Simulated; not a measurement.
# Phonons of MoSe2 (P6_3/mmc) against volume, part 2 of 2

Aim: how do the optical modes of MoSe2 (P6_3/mmc) move with volume?

DFT PBE+D3(BJ), scalar-relativistic, plane waves, PAW; PAW set soft_1.

So far, mean high-frequency dielectric constant: step 5 (modes at rest) 14.3; step 7 (volume ratio 1.06) 13.2.

The database entry behind the starting cell has ideal inner coordinates that were not refined, so it need not match the best structure at ambient conditions.

## 8. A member of the series: 0.9 times the volume at rest

The cell is set to 0.9 times the volume at rest, and shape and atoms relax at that volume.

The input, input.yaml:

```yaml
crystal:
  lattice:
    - [3.1937146433, 0.0, 0.0]
    - [-1.5968573217, 2.7658380136, 0.0]
    - [0.0, 0.0, 12.0623781583]
  atoms:
    - { symbol: Se, position: [0.3333333333, 0.6666666667, 0.6117583279] }
    - { symbol: Se, position: [0.6666666667, 0.3333333333, 0.1117583279] }
    - { symbol: Se, position: [0.3333333333, 0.6666666667, 0.8882416721] }
    - { symbol: Se, position: [0.6666666667, 0.3333333333, 0.3882416721] }
    - { symbol: Mo, position: [0.3333333333, 0.6666666667, 0.25] }
    - { symbol: Mo, position: [0.6666666667, 0.3333333333, 0.75] }
kpoints:
  mp_grid: { grid: [12, 12, 3] }
hamiltonian:
  xc: pbe
  dispersion: d3bj
  pseudopotentials: { kind: paw, paw: { folder: soft_1 } }
scf:
  occupations: { method: gaussian, width: 0.02 }
output:
  forces: true
  stress: true
  eigenvalues: true
relax:
  adjacent_minimum: "off"
  f_tol: 0.001
  max_steps: 60
  cell: { stress_tol: 0.01, fix: [volume] }
```

Command:

```console
> dft run input.yaml --threads 4 --pin off --max-ram 16384MiB --backend cpu --events-out ev --progress --plain --runs-dir out
```

It took 17 s on 4 threads of Intel Xeon Platinum 8488C (Sapphire Rapids), shared host; peak memory 0.61 GiB; 63 s of CPU time.

Relaxation path:

```tsv
step	energy less that of the first step (eV)	largest force component (eV/Å)	pressure (GPa)	volume (Å³)
1	0.0000	0.3370	9.62	106.55
2	0.0058	0.3660	6.29	106.55
3	-0.0108	0.0377	7.93	106.55
4	-0.0107	0.0031	7.93	106.55
5	-0.0117	0.0003	8.02	106.55
6	-0.0117	0.0000	8.02	106.55
7*	-0.0116	0.0000	8.02	106.55
```

Relaxation steps marked * repeat the geometry before them on a plane-wave basis chosen anew for their cell, so energy and pressure can jump there. Relaxation steps 2, 4 were tried and not accepted.

The run keeps the 24 symmetry operations that it works with, so distortions that break them were not tested.

```tsv
conventional cell, symmetrised	before	after	change
a (Å)	3.194	3.198	+0.1 %
b (Å)	3.194	3.198	+0.1 %
c (Å)	12.062	12.030	-0.3 %
volume (Å³/atom)	17.76	17.76	+0.0 %
```

The atoms that moved most (Å, as changes of fractional coordinates times the final cell):

```tsv
atom	dx	dy	dz	length
Se1	0.000	0.000	-0.018	0.018
Se2	0.000	0.000	-0.018	0.018
Se4	0.000	0.000	0.018	0.018
Se3	0.000	0.000	0.018	0.018
```

This step gave:

```yaml
pressure: 8.021 GPa
gap_on_the_k_mesh: 0.4142 eV
volume_per_atom: 17.76 Å³
```

The largest force component left is 0.0097 meV/Å, at a pressure of 8.02 GPa.

## 9. Modes of this member: 0.9 times the volume at rest

The zone-centre modes follow for 0.9 times the volume at rest, with the response to a field.

The input, input.yaml:

```yaml
crystal:
  lattice:
    - [3.1979559143, 0.0, 0.0]
    - [-1.5989779572, 2.769511062, 0.0]
    - [0.0, 0.0, 12.030404053]
  atoms:
    - { symbol: Se, position: [0.3333333333, 0.6666666667, 0.6102272253] }
    - { symbol: Se, position: [0.6666666667, 0.3333333333, 0.1102272253] }
    - { symbol: Se, position: [0.3333333333, 0.6666666667, 0.8897727747] }
    - { symbol: Se, position: [0.6666666667, 0.3333333333, 0.3897727747] }
    - { symbol: Mo, position: [0.3333333333, 0.6666666667, 0.25] }
    - { symbol: Mo, position: [0.6666666667, 0.3333333333, 0.75] }
kpoints:
  mp_grid: { grid: [12, 12, 3] }
hamiltonian:
  xc: pbe
  dispersion: d3bj
  pseudopotentials: { kind: paw, paw: { folder: soft_1 } }
scf:
  occupations: { method: fixed }
output:
  eigenvalues: true
phonons:
  method: dfpt
  dielectric: true
  rigid_motions: translations
```

It took 2.4 min on 4 threads; peak memory 2.9 GiB; 9.2 min of CPU time.

This step gave:

* sum-rule residual before enforcement: 1.66e-4 eV/Å²
* miss of the charge sum rule: 0.03808 e
* estimated error of the dielectric tensor: 0.09213
* estimated error of the Born charges: 0.03207 e
* highest optical mode at the zone centre (no LO-TO term): 365.4 cm⁻¹
* lowest optical zone-centre mode: 49.17 cm⁻¹
* mean high-frequency dielectric constant: 16.39
* largest Born charge (third of the trace): -1.773 e
* mean static dielectric constant: 16.92
* top of the zone-centre spectrum with the field: 365.4 cm⁻¹

Without the LO-TO term. Patterns of degenerate modes are one choice out of their space. Modes at Γ, with each element's share of the kinetic energy:

```tsv
mode	frequency (cm⁻¹)	symmetry	Se %	Mo %
1	0.0	acoustic	62	38
2	0.0	acoustic	62	38
3	0.0	acoustic	62	38
4	49.2	E2g	62	38
5	49.2	E2g	62	38
6	89.5	B1g	60	40
7	171.3	E2u	100	0
8	171.3	E2u	100	0
9	177.6	E1g	100	0
10	177.6	E1g	100	0
11	246.4	B2u	100	0
12	263.0	A1g	100	0
13	292.5	E2g	38	62
14	292.5	E2g	38	62
15	293.3	E1u	38	62
16	293.3	E1u	38	62
17	358.3	A2u	38	62
18	365.4	B1g	40	60
```

Transverse modes. Lines of the infrared spectrum (strongest = 100):

```tsv
position (cm⁻¹)	relative intensity
49	0.0
90	0.0
171	0.0
178	0.0
246	0.0
263	0.0
292	0.0
293	100
358	30
365	0.0
```

Without the LO-TO term the lowest optical mode is real, 49.2 cm⁻¹, and the highest lies at 365.4 cm⁻¹.

Between step 5 and this run (volume ratio 0.9) the value for the mean high-frequency dielectric constant moves from 14.3 to 16.4 (+14 %).

## 10. All members side by side

The members are set side by side, also those not shown above.

Each row is one cell with its response, relaxed at fixed volume as far as symmetry leaves anything free; energies are extrapolated to zero smearing, and E0 is that at rest; the axis is the Cartesian z axis of the cell; shape and atoms are relaxed in each cell where symmetry leaves them free. State of the crystal along the series:

```tsv
volume ratio	V (Å³/atom)	pressure (GPa)	E - E0 (meV/atom)	first cell vector (Å)	third cell vector (Å)	gap on mesh (eV)	ε∞ along the axis	ε∞ across the axis, mean	ε0 along the axis	ε0 across the axis, mean	largest Born charge in size, a third of the trace (e)	top mode with the field, highest of q along x, y and z (cm⁻¹)
0.9	17.76	8.021	42.04	3.198	12.03	0.4142	12.99	18.09	13.26	18.75	1.773	365.4
0.92	18.15	5.82	25.06	3.217	12.15	0.4895	12.05	17.87	12.29	18.51	1.73	361.4
0.94	18.55	3.944	13.1	3.235	12.28	0.5623	11.18	17.67	11.39	18.28	1.688	357.9
0.96	18.94	2.362	5.397	3.251	12.42	0.6329	10.37	17.47	10.56	18.06	1.643	354.9
0.98	19.34	1.053	1.243	3.265	12.57	0.7027	9.605	17.26	9.77	17.84	1.602	352.2
0.99	19.53	0.4924	0.2959	3.271	12.65	0.7374	9.241	17.16	9.393	17.73	1.583	351.1
1	19.73	-0.003908	0	3.277	12.73	0.7725	8.888	17.05	9.027	17.61	1.562	350
1.02	20.13	-0.8414	1.089	3.287	12.9	0.8416	8.213	16.84	8.329	17.39	1.524	348.2
1.04	20.52	-1.471	3.973	3.295	13.09	0.9115	7.58	16.61	7.675	17.14	1.488	346.8
1.06	20.91	-1.918	8.182	3.302	13.29	0.982	6.987	16.36	7.064	16.89	1.456	345.7
```

Without the LO-TO term; each mode is tracked from rest by its pattern, and modes that stay within 0.3 cm⁻¹ of each other stand once; shape and atoms are relaxed in each cell where symmetry leaves them free. Optical modes along the series:

```tsv
V (Å³/atom)	mode 4 E2g (cm⁻¹)	mode 6 B1g (cm⁻¹)	mode 7 E2u (cm⁻¹)	mode 9 E1g (cm⁻¹)	mode 11 B2u (cm⁻¹)	mode 12 A1g (cm⁻¹)	mode 13 (cm⁻¹)	mode 15 (cm⁻¹)	mode 17 A2u (cm⁻¹)	mode 18 B1g (cm⁻¹)
17.76	49.17	89.46	171.3	177.6	246.4	263	292.5	293.3	358.3	365.4
18.15	45.09	81.66	169.9	175.1	244.2	258.3	290.1	290.7	355.2	361.4
18.55	41.14	73.93	168.5	172.9	242.2	254.1	287.8	288.3	352.4	357.9
18.94	37.31	66.32	167.3	170.8	240.5	250.4	285.7	286.1	349.9	354.9
19.34	33.63	58.79	166.2	169.1	239.1	247.1	283.8	284.2	347.9	352.2
19.53	31.85	55.07	165.7	168.3	238.4	245.6	283	283.3	347	351.1
19.73	30.09	51.36	165.3	167.5	237.9	244.2	282.3	282.5	346.2	350
20.13	26.72	44.12	164.5	166.2	236.9	241.8	280.9	281.1	344.8	348.2
20.52	23.5	37.03	163.8	165.2	236.2	239.8	279.9	280	343.9	346.8
20.91	20.49	30.1	163.3	164.3	235.6	238.2	279.1	279.1	343.2	345.7
```

From cubic fits (parabolas where under five rows exist) of ln ω and P against ln V through the rows within about 4 % of rest: γ = −d ln ω / d ln V and dω/dP = γ ω / B. Slopes at rest:

```tsv
mode	fitted frequency at rest (cm⁻¹)	Grüneisen parameter γ	dω/dP (cm⁻¹/GPa)
mode 4 E2g	30.1	5.75	3.67
mode 6 B1g	51.4	7.15	7.79
mode 7 E2u	165.3	0.26	0.92
mode 9 E1g	167.5	0.42	1.51
mode 11 B2u	237.9	0.23	1.15
mode 12 A1g	244.2	0.54	2.8
mode 13	282.3	0.26	1.55
mode 15	282.5	0.27	1.64
mode 17 A2u	346.2	0.22	1.6
mode 18 B1g	350	0.29	2.14
```

## 11. Summary of results

* members: 10
* highest optical mode at the zone centre (no LO-TO term), at rest: 350.0 cm⁻¹
* bulk modulus at rest: 47.1 GPa
* mode 13, γ: 0.26
* mode 15, γ: 0.27
* mode 17 A2u, γ: 0.22
* mode 18 B1g, γ: 0.29

**Reading.** The series spans -1.9 to 8.0 GPa, and the slope at rest gives a bulk modulus of 47 GPa. Among the modes in the table of slopes γ runs from 0.22 (mode 17 A2u) to 7.15 (mode 6 B1g). ε∞ along z is 8.89 at rest, with d ln ε∞ / d ln V = -3.92. One k mesh and one cutoff serve the ground states and modes of all volumes; the field response picks its own mesh. These are harmonic frequencies at zero temperature: anharmonic shifts, linewidths and thermal expansion are left out. In the phonons the program holds the C6 weights of the dispersion term fixed, leaving out their change with coordination. Only the zone centre was solved, so an instability at another wavevector cannot show here.

[Logs are printed without paths, hosts, clocks, repeated set-up lines and the standing remarks that a program may print on its own settings, such as how far it seeks lower states.]

[Hosts, paths, dates, database ids (printed as entryN), source tags and the programs' standing remarks are cut or masked in the printed files.]
